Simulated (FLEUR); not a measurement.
# MnAs: a ladder in all numerical settings together, part 2 of 3

Aim: see how far the moments and order energies of MnAs move with all numerical settings together, and what each rung costs.

FLEUR MaX-R8.1; PBE; all-electron FLAPW, Dirac cores, scalar-relativistic bands.

So far, largest spin moment in the muffin-tin sphere (μB): step 2 (rung 1 (Kmax 2.34 1/bohr, mesh 4×4×2), start ferro ++) 2.86; step 3 (rung 1 (Kmax 2.34 1/bohr, mesh 4×4×2), start antiferro +-) 2.98; step 4 (rung 2 (Kmax 2.88 1/bohr, mesh 6×6×6), start ferro ++) 3.37.

The database entry behind the starting cell differs from later determinations by our own check (0.1 to 0.3 % short, probably kX units), so it need not match the best structure at ambient conditions.

## (5) Rung 2 (Kmax 2.88 1/bohr, mesh 6×6×6), start antiferro +-

inp.xml reads:

```
<?xml version="1.0" encoding="UTF-8" standalone="no"?>
<fleurInput fleurInputVersion="0.39">
   <comment>
      MnAs
   </comment>
   <calculationSetup>
      <cutoffs Kmax="2.88" Gmax="8.6" GmaxXC="8.6" numbands="0"/>
      <scfLoop itmax="90" minDistance="0.00002" maxIterBroyd="15" imix="Anderson" alpha="0.05" precondParam="0.0" spinf="2.0" sdNocoIR="T"/>
      <coreElectrons ctail="T" frcor="F" kcrel="0" coretail_lmax="0"/>
      <xcFunctional name="pbe" relativisticCorrections="F"/>
      <magnetism jspins="2"/>
      <soc l_soc="F" theta="0.0" phi="0.0" spav="F"/>
      <expertModes spex="0" secvar="F"/>
      <geometryOptimization l_f="F" forcealpha="1.0" forcemix="BFGS" epsdisp="0.00001" epsforce="0.00001"/>
      <ldaU l_linMix="F" mixParam="0.05" spinf="1.0"/>
   </calculationSetup>
   <cell>
      <bzIntegration valenceElectrons="60.0" mode="hist" fermiSmearingEnergy="0.00183747">
         <kPointListSelection listName="default-1"/>
         <xi:include xmlns:xi="http://www.w3.org/2001/XInclude" href="kpts.xml"> </xi:include>
      </bzIntegration>
      <xi:include xmlns:xi="http://www.w3.org/2001/XInclude" href="sym.xml"> </xi:include>
      <bulkLattice scale="1.0">
         <bravaisMatrix>
            <row-1>    7.0108839222282047     0.0000000000188973     0.0000000000000000</row-1>
            <row-2>   -3.5054419611141023     6.0716035796279417     0.0000000000000000</row-2>
            <row-3>    0.0000000000000000     0.0000000000000000    10.7544313750985996</row-3>
         </bravaisMatrix>
      </bulkLattice>
   </cell>
   <atomSpecies>
      <species name="Manganese 3.501" element="Mn" atomicNumber="25">
         <mtSphere radius="2.37" gridPoints="783" logIncrement="0.016"/>
         <atomicCutoffs lmax="6" lnonsphr="6"/>
         <electronConfig flipSpins="F">
            <coreConfig>(1s1/2) (2s1/2) (2p1/2) (2p3/2)</coreConfig>
            <valenceConfig>(3s1/2) (3p1/2) (3p3/2) (4s1/2) (3d3/2) (3d5/2)</valenceConfig>
            <stateOccupation state="(3d3/2)" spinUp="1.2505" spinDown="0.7495"/>
            <stateOccupation state="(3d5/2)" spinUp="3.0" spinDown="0.0"/>
         </electronConfig>
         <energyParameters s="4" p="4" d="3" f="4"/>
         <lo type="SCLO" l="0" n="3" eDeriv="0"/>
         <lo type="SCLO" l="1" n="3" eDeriv="0"/>
      </species>
      <species name="Manganese -3.501" element="Mn" atomicNumber="25">
         <mtSphere radius="2.37" gridPoints="783" logIncrement="0.016"/>
         <atomicCutoffs lmax="6" lnonsphr="6"/>
         <electronConfig flipSpins="F">
            <coreConfig>(1s1/2) (2s1/2) (2p1/2) (2p3/2)</coreConfig>
            <valenceConfig>(3s1/2) (3p1/2) (3p3/2) (4s1/2) (3d3/2) (3d5/2)</valenceConfig>
            <stateOccupation state="(3d3/2)" spinUp="0.7495" spinDown="1.2505"/>
            <stateOccupation state="(3d5/2)" spinUp="0.0" spinDown="3.0"/>
         </electronConfig>
         <energyParameters s="4" p="4" d="3" f="4"/>
         <lo type="SCLO" l="0" n="3" eDeriv="0"/>
         <lo type="SCLO" l="1" n="3" eDeriv="0"/>
      </species>
      <species name="Arsenic (As)" element="As" atomicNumber="33">
         <mtSphere radius="2.37" gridPoints="783" logIncrement="0.016"/>
         <atomicCutoffs lmax="6" lnonsphr="6"/>
         <electronConfig flipSpins="F">
            <coreConfig>(1s1/2) (2s1/2) (2p1/2) (2p3/2) (3s1/2) (3p1/2) (3p3/2)</coreConfig>
            <valenceConfig>(4s1/2) (3d3/2) (3d5/2) (4p1/2) (4p3/2)</valenceConfig>
            <stateOccupation state="(4p1/2)" spinUp="0.500000" spinDown="0.500000"/>
            <stateOccupation state="(4p3/2)" spinUp="1.000000" spinDown="1.000000"/>
         </electronConfig>
         <energyParameters s="4" p="4" d="3" f="4"/>
      </species>
   </atomSpecies>
   <atomGroups>
      <atomGroup species="Manganese 3.501">
         <relPos label="                   1">.0000000000 .0000000000 .0000000000</relPos>
         <force calculate="T" relaxXYZ="TTT"/>
      </atomGroup>
      <atomGroup species="Manganese -3.501">
         <relPos label="                   2">.0000000000 .0000000000 1.000/2.000</relPos>
         <force calculate="T" relaxXYZ="TTT"/>
      </atomGroup>
      <atomGroup species="Arsenic (As)">
         <relPos label="                   3">1.000/3.000 -1.000/3.000 1.000/4.000</relPos>
         <relPos label="                   4">-1.000/3.000 1.000/3.000 -1.000/4.000</relPos>
         <force calculate="T" relaxXYZ="TTT"/>
      </atomGroup>
   </atomGroups>
   <output dos="F" band="F" slice="F">
      <bandDOS minEnergy="-.5*Htr" maxEnergy="0.5*Htr" sigma="0.015" storeEVData="T"/>
      <plotting iplot="0" polar="F">
         <plot TwoD="T" vec1="  1.0  0.0  0.0" vec2="  0.0  1.0  0.0" vec3="  0.0  0.0  1.0" zero="  0.0  0.0  0.0" file="plot"/>
      </plotting>
      <moessbauerParams electricFieldGradient="F" isomerShift="F" coreHyperfine="F" valenceHyperfine="F"/>
   </output>
</fleurInput>
```

crystal.txt reads:

```
MnAs
&input film=F cartesian=F /
3.70999999998  0.00000000001  0.00000000000
-1.85499999999  3.21295424802  0.00000000000
0.00000000000  0.00000000000  5.69100000000
1.8897261246
1.0 1.0 1.0

4
25 0.00000000000  0.00000000000  0.00000000000 : 3.501
25 0.00000000000  0.00000000000  0.50000000000 : -3.501
33 0.33333333333  0.66666666667  0.25000000000
33 0.66666666667  0.33333333333  0.75000000000

&kpt div1=6 div2=6 div3=6 gamma=T /
```

Started as:

```console
> OMP_NUM_THREADS=1 inpgen -f crystal.txt > inpgen.log  # inp.xml is then edited as shown
> OMP_NUM_THREADS=1 mpirun -n 4 fleur_MPI > fleur.log
```

Log:

```text
[banner, memory and clock lines left out]
Welcome to FLEUR        (www.flapw.de)
      MaX-Release 8.1          (www.max-centre.eu)

 ========== k-point set info ==========
 Selected k-point list: default-1
 k-point list type: mesh
 0 x 0 x 0
 Number of k points: 36

 [... set-up left out ...]
 Iteration:     1   Distance:       6.81792996 me/bohr^3
 Iteration:     2   Distance:       6.46978401 me/bohr^3
 Iteration:     3   Distance:       5.16574835 me/bohr^3
 Iteration:     4   Distance:       2.67484679 me/bohr^3
 Iteration:     5   Distance:       2.48597586 me/bohr^3
[...]
<sumOfEigenvalues value="    -3954.6297597459">
               <coreElectrons value="-3908.2443265999"/>
               <valenceElectrons value="-46.3854331460"/>
            </sumOfEigenvalues>
         [... left out ...]
            <freeEnergy value="-6839.4086859982"/>
            <extrapolationTo0K value="-6839.4082392110"/>
         </totalEnergy>
         <densityConvergence units="me/bohr^3">
            <chargeDensity spin="1" distance="0.0000095013"/>
            <chargeDensity spin="2" distance="0.0000094892"/>
            <overallChargeDensity distance="0.0000161926"/>
            <spinDensity distance="0.0000099217"/>
         </densityConvergence>
      </iteration>
```

Run time: 14 s. Hardware: 4 MPI ranks of Arm Neoverse V1, shared host; peak memory 0.21 GiB; 56 s of CPU time.

This step gave:

* free energy: -186109.7914 eV
* program's band gap on this mesh (in a metal only a level spacing): 2.00e-10 eV
* magnetization: 0 μB
* final state: antiferromagnetic
* largest moment: 3.162 μB

This start lies +96.1 meV a seeded atom from the first, a change of +7.3 meV since rung 1; its largest moment is 3.16 μB.

## (6) Rung 3 (Kmax 3.6 1/bohr, mesh 8×8×8), start ferro ++

The k list default-1 (kpts.xml, not shown) is a Γ-centred 8×8×8 mesh.

Changes to inp.xml since step 5:

```diff
@@ -6,3 +6,3 @@
    <calculationSetup>
-      <cutoffs Kmax="2.88" Gmax="8.6" GmaxXC="8.6" numbands="0"/>
+      <cutoffs Kmax="3.6" Gmax="10.8" GmaxXC="10.8" numbands="0"/>
       <scfLoop itmax="90" minDistance="0.00002" maxIterBroyd="15" imix="Anderson" alpha="0.05" precondParam="0.0" spinf="2.0" sdNocoIR="T"/>
@@ -33,3 +33,3 @@
          <mtSphere radius="2.37" gridPoints="783" logIncrement="0.016"/>
-         <atomicCutoffs lmax="6" lnonsphr="6"/>
+         <atomicCutoffs lmax="8" lnonsphr="6"/>
          <electronConfig flipSpins="F">
@@ -44,18 +44,5 @@
       </species>
-      <species name="Manganese -3.501" element="Mn" atomicNumber="25">
-         <mtSphere radius="2.37" gridPoints="783" logIncrement="0.016"/>
-         <atomicCutoffs lmax="6" lnonsphr="6"/>
-         <electronConfig flipSpins="F">
-            <coreConfig>(1s1/2) (2s1/2) (2p1/2) (2p3/2)</coreConfig>
-            <valenceConfig>(3s1/2) (3p1/2) (3p3/2) (4s1/2) (3d3/2) (3d5/2)</valenceConfig>
-            <stateOccupation state="(3d3/2)" spinUp="0.7495" spinDown="1.2505"/>
-            <stateOccupation state="(3d5/2)" spinUp="0.0" spinDown="3.0"/>
-         </electronConfig>
-         <energyParameters s="4" p="4" d="3" f="4"/>
-         <lo type="SCLO" l="0" n="3" eDeriv="0"/>
-         <lo type="SCLO" l="1" n="3" eDeriv="0"/>
-      </species>
       <species name="Arsenic (As)" element="As" atomicNumber="33">
          <mtSphere radius="2.37" gridPoints="783" logIncrement="0.016"/>
-         <atomicCutoffs lmax="6" lnonsphr="6"/>
+         <atomicCutoffs lmax="8" lnonsphr="6"/>
          <electronConfig flipSpins="F">
@@ -72,5 +59,2 @@
          <relPos label="                   1">.0000000000 .0000000000 .0000000000</relPos>
-         <force calculate="T" relaxXYZ="TTT"/>
-      </atomGroup>
-      <atomGroup species="Manganese -3.501">
          <relPos label="                   2">.0000000000 .0000000000 1.000/2.000</relPos>
```

Changes to crystal.txt since step 5:

```diff
@@ -10,3 +10,3 @@
 25 0.00000000000  0.00000000000  0.00000000000 : 3.501
-25 0.00000000000  0.00000000000  0.50000000000 : -3.501
+25 0.00000000000  0.00000000000  0.50000000000 : 3.501
 33 0.33333333333  0.66666666667  0.25000000000
@@ -14,2 +14,2 @@
 
-&kpt div1=6 div2=6 div3=6 gamma=T /
+&kpt div1=8 div2=8 div3=8 gamma=T /
```

Log:

```text
[banner, memory and clock lines left out]
Welcome to FLEUR        (www.flapw.de)
      MaX-Release 8.1          (www.max-centre.eu)

 ========== k-point set info ==========
 Selected k-point list: default-1
 k-point list type: mesh
 0 x 0 x 0
 Number of k points: 52

 [... set-up left out ...]
 Iteration:     1   Distance:       7.37035654 me/bohr^3
 Iteration:     2   Distance:       6.25439903 me/bohr^3
 Iteration:     3   Distance:       5.00748374 me/bohr^3
 Iteration:     4   Distance:       1.90615681 me/bohr^3
 Iteration:     5   Distance:       1.68681121 me/bohr^3
[...]
<sumOfEigenvalues value="    -3950.8453537422">
               <coreElectrons value="-3906.1486225471"/>
               <valenceElectrons value="-44.6967311951"/>
            </sumOfEigenvalues>
         [... left out ...]
            <freeEnergy value="-6839.4992342003"/>
            <extrapolationTo0K value="-6839.4988967695"/>
         </totalEnergy>
         <densityConvergence units="me/bohr^3">
            <chargeDensity spin="1" distance="0.0000127587"/>
            <chargeDensity spin="2" distance="0.0000122481"/>
            <overallChargeDensity distance="0.0000159963"/>
            <spinDensity distance="0.0000192281"/>
         </densityConvergence>
      </iteration>
```

It took 38 s on 4 MPI ranks; peak memory 0.24 GiB; 2.5 min of CPU time.

Read from the output:

```yaml
free_energy: -186112.2554 eV
program_s_band_gap_on_this_mesh_in_a_metal_only_a_level_spacing: 0 eV
magnetization: 6.488 μB
final_state: ferromagnetic, with opposed induced moments
largest_moment: 3.326 μB
```

The largest moment moves by -0.04 μB from rung 2, at 3.5 times its CPU time.

## (7) Rung 3 (Kmax 3.6 1/bohr, mesh 8×8×8), start antiferro +-

Changes to inp.xml since step 6:

```diff
@@ -44,2 +44,15 @@
       </species>
+      <species name="Manganese -3.501" element="Mn" atomicNumber="25">
+         <mtSphere radius="2.37" gridPoints="783" logIncrement="0.016"/>
+         <atomicCutoffs lmax="8" lnonsphr="6"/>
+         <electronConfig flipSpins="F">
+            <coreConfig>(1s1/2) (2s1/2) (2p1/2) (2p3/2)</coreConfig>
+            <valenceConfig>(3s1/2) (3p1/2) (3p3/2) (4s1/2) (3d3/2) (3d5/2)</valenceConfig>
+            <stateOccupation state="(3d3/2)" spinUp="0.7495" spinDown="1.2505"/>
+            <stateOccupation state="(3d5/2)" spinUp="0.0" spinDown="3.0"/>
+         </electronConfig>
+         <energyParameters s="4" p="4" d="3" f="4"/>
+         <lo type="SCLO" l="0" n="3" eDeriv="0"/>
+         <lo type="SCLO" l="1" n="3" eDeriv="0"/>
+      </species>
       <species name="Arsenic (As)" element="As" atomicNumber="33">
@@ -59,2 +72,5 @@
          <relPos label="                   1">.0000000000 .0000000000 .0000000000</relPos>
+         <force calculate="T" relaxXYZ="TTT"/>
+      </atomGroup>
+      <atomGroup species="Manganese -3.501">
          <relPos label="                   2">.0000000000 .0000000000 1.000/2.000</relPos>
```

Changes to crystal.txt since step 6:

```diff
@@ -10,3 +10,3 @@
 25 0.00000000000  0.00000000000  0.00000000000 : 3.501
-25 0.00000000000  0.00000000000  0.50000000000 : 3.501
+25 0.00000000000  0.00000000000  0.50000000000 : -3.501
 33 0.33333333333  0.66666666667  0.25000000000
```

Log:

```text
[banner, memory and clock lines left out]
Welcome to FLEUR        (www.flapw.de)
      MaX-Release 8.1          (www.max-centre.eu)

 ========== k-point set info ==========
 Selected k-point list: default-1
 k-point list type: mesh
 0 x 0 x 0
 Number of k points: 68

 [... set-up left out ...]
 Iteration:     1   Distance:       6.87220044 me/bohr^3
 Iteration:     2   Distance:       6.07863214 me/bohr^3
 Iteration:     3   Distance:       5.31247431 me/bohr^3
 Iteration:     4   Distance:       2.37268666 me/bohr^3
 Iteration:     5   Distance:       1.84931705 me/bohr^3
[...]
<sumOfEigenvalues value="    -3950.9745457722">
               <coreElectrons value="-3906.2414151614"/>
               <valenceElectrons value="-44.7331306108"/>
            </sumOfEigenvalues>
         [... left out ...]
            <freeEnergy value="-6839.4908611653"/>
            <extrapolationTo0K value="-6839.4902695025"/>
         </totalEnergy>
         <densityConvergence units="me/bohr^3">
            <chargeDensity spin="1" distance="0.0000075477"/>
            <chargeDensity spin="2" distance="0.0000075859"/>
            <overallChargeDensity distance="0.0000060519"/>
            <spinDensity distance="0.0000138709"/>
         </densityConvergence>
      </iteration>
```

Wall time 56 s (4 MPI ranks); peak memory 0.28 GiB; 3.7 min of CPU time.

This step gave:

```yaml
free_energy: -186112.0275 eV
program_s_band_gap_on_this_mesh_in_a_metal_only_a_level_spacing: 0.002268 eV
magnetization: 0 μB
final_state: antiferromagnetic
largest_moment: 3.169 μB
```

This start lies +113.9 meV a seeded atom from the first, a change of +17.8 meV since rung 2; its largest moment is 3.17 μB.

## (8) Rung 4 (Kmax 4.14 1/bohr, mesh 12×12×6), start ferro ++

The k list default-1 (kpts.xml, not shown) is a Γ-centred 12×12×6 mesh.

Changes to inp.xml since step 7:

```diff
@@ -6,3 +6,3 @@
    <calculationSetup>
-      <cutoffs Kmax="3.6" Gmax="10.8" GmaxXC="10.8" numbands="0"/>
+      <cutoffs Kmax="4.14" Gmax="12.4" GmaxXC="12.4" numbands="0"/>
       <scfLoop itmax="90" minDistance="0.00002" maxIterBroyd="15" imix="Anderson" alpha="0.05" precondParam="0.0" spinf="2.0" sdNocoIR="T"/>
@@ -33,3 +33,3 @@
          <mtSphere radius="2.37" gridPoints="783" logIncrement="0.016"/>
-         <atomicCutoffs lmax="8" lnonsphr="6"/>
+         <atomicCutoffs lmax="10" lnonsphr="8"/>
          <electronConfig flipSpins="F">
@@ -44,18 +44,5 @@
       </species>
-      <species name="Manganese -3.501" element="Mn" atomicNumber="25">
-         <mtSphere radius="2.37" gridPoints="783" logIncrement="0.016"/>
-         <atomicCutoffs lmax="8" lnonsphr="6"/>
-         <electronConfig flipSpins="F">
-            <coreConfig>(1s1/2) (2s1/2) (2p1/2) (2p3/2)</coreConfig>
-            <valenceConfig>(3s1/2) (3p1/2) (3p3/2) (4s1/2) (3d3/2) (3d5/2)</valenceConfig>
-            <stateOccupation state="(3d3/2)" spinUp="0.7495" spinDown="1.2505"/>
-            <stateOccupation state="(3d5/2)" spinUp="0.0" spinDown="3.0"/>
-         </electronConfig>
-         <energyParameters s="4" p="4" d="3" f="4"/>
-         <lo type="SCLO" l="0" n="3" eDeriv="0"/>
-         <lo type="SCLO" l="1" n="3" eDeriv="0"/>
-      </species>
       <species name="Arsenic (As)" element="As" atomicNumber="33">
          <mtSphere radius="2.37" gridPoints="783" logIncrement="0.016"/>
-         <atomicCutoffs lmax="8" lnonsphr="6"/>
+         <atomicCutoffs lmax="10" lnonsphr="8"/>
          <electronConfig flipSpins="F">
@@ -72,5 +59,2 @@
          <relPos label="                   1">.0000000000 .0000000000 .0000000000</relPos>
-         <force calculate="T" relaxXYZ="TTT"/>
-      </atomGroup>
-      <atomGroup species="Manganese -3.501">
          <relPos label="                   2">.0000000000 .0000000000 1.000/2.000</relPos>
```

Changes to crystal.txt since step 7:

```diff
@@ -10,3 +10,3 @@
 25 0.00000000000  0.00000000000  0.00000000000 : 3.501
-25 0.00000000000  0.00000000000  0.50000000000 : -3.501
+25 0.00000000000  0.00000000000  0.50000000000 : 3.501
 33 0.33333333333  0.66666666667  0.25000000000
@@ -14,2 +14,2 @@
 
-&kpt div1=8 div2=8 div3=8 gamma=T /
+&kpt div1=12 div2=12 div3=6 gamma=T /
```

Log:

```text
[banner, memory and clock lines left out]
Welcome to FLEUR        (www.flapw.de)
      MaX-Release 8.1          (www.max-centre.eu)

 ========== k-point set info ==========
 Selected k-point list: default-1
 k-point list type: mesh
 12 x 12 x 6
 Number of k points: 76

 [... set-up left out ...]
 Iteration:     1   Distance:       7.38654729 me/bohr^3
 Iteration:     2   Distance:       6.21993698 me/bohr^3
 Iteration:     3   Distance:       4.93885352 me/bohr^3
 Iteration:     4   Distance:       1.92477913 me/bohr^3
 Iteration:     5   Distance:       1.61713455 me/bohr^3
[...]
<sumOfEigenvalues value="    -3949.0160926695">
               <coreElectrons value="-3905.2275209224"/>
               <valenceElectrons value="-43.7885717471"/>
            </sumOfEigenvalues>
         [... left out ...]
            <freeEnergy value="-6839.5077074899"/>
            <extrapolationTo0K value="-6839.5073817319"/>
         </totalEnergy>
         <densityConvergence units="me/bohr^3">
            <chargeDensity spin="1" distance="0.0000098820"/>
            <chargeDensity spin="2" distance="0.0000108785"/>
            <overallChargeDensity distance="0.0000172262"/>
            <spinDensity distance="0.0000116296"/>
         </densityConvergence>
      </iteration>
```

Run time: 2 min. Hardware: 4 MPI ranks; peak memory 0.3 GiB; 7.9 min of CPU time.

Numbers from this step:

- free energy: -186112.4860 eV
- program's band gap on this mesh (in a metal only a level spacing): 0.005320 eV
- magnetization: 6.537 μB
- final state: ferromagnetic, with opposed induced moments
- largest moment: 3.346 μB

The largest moment moves by +0.02 μB from rung 3, at 3.2 times its CPU time.

[end of part 2 of 3]

[Logs and program files are shortened in this print: banners, set-up blocks, solver, clock and traceback lines can be left out without a mark of their own.]

[Logs are printed without paths, hosts, clocks, repeated set-up lines and the standing remarks that a program may print on its own settings, such as how far it seeks lower states.]

[Hosts, paths, dates, database ids (printed as entryN), source tags and the programs' standing remarks are cut or masked in the printed files.]

[Where a cell is said to come from a database of computed structures, the database is the Materials Project.]
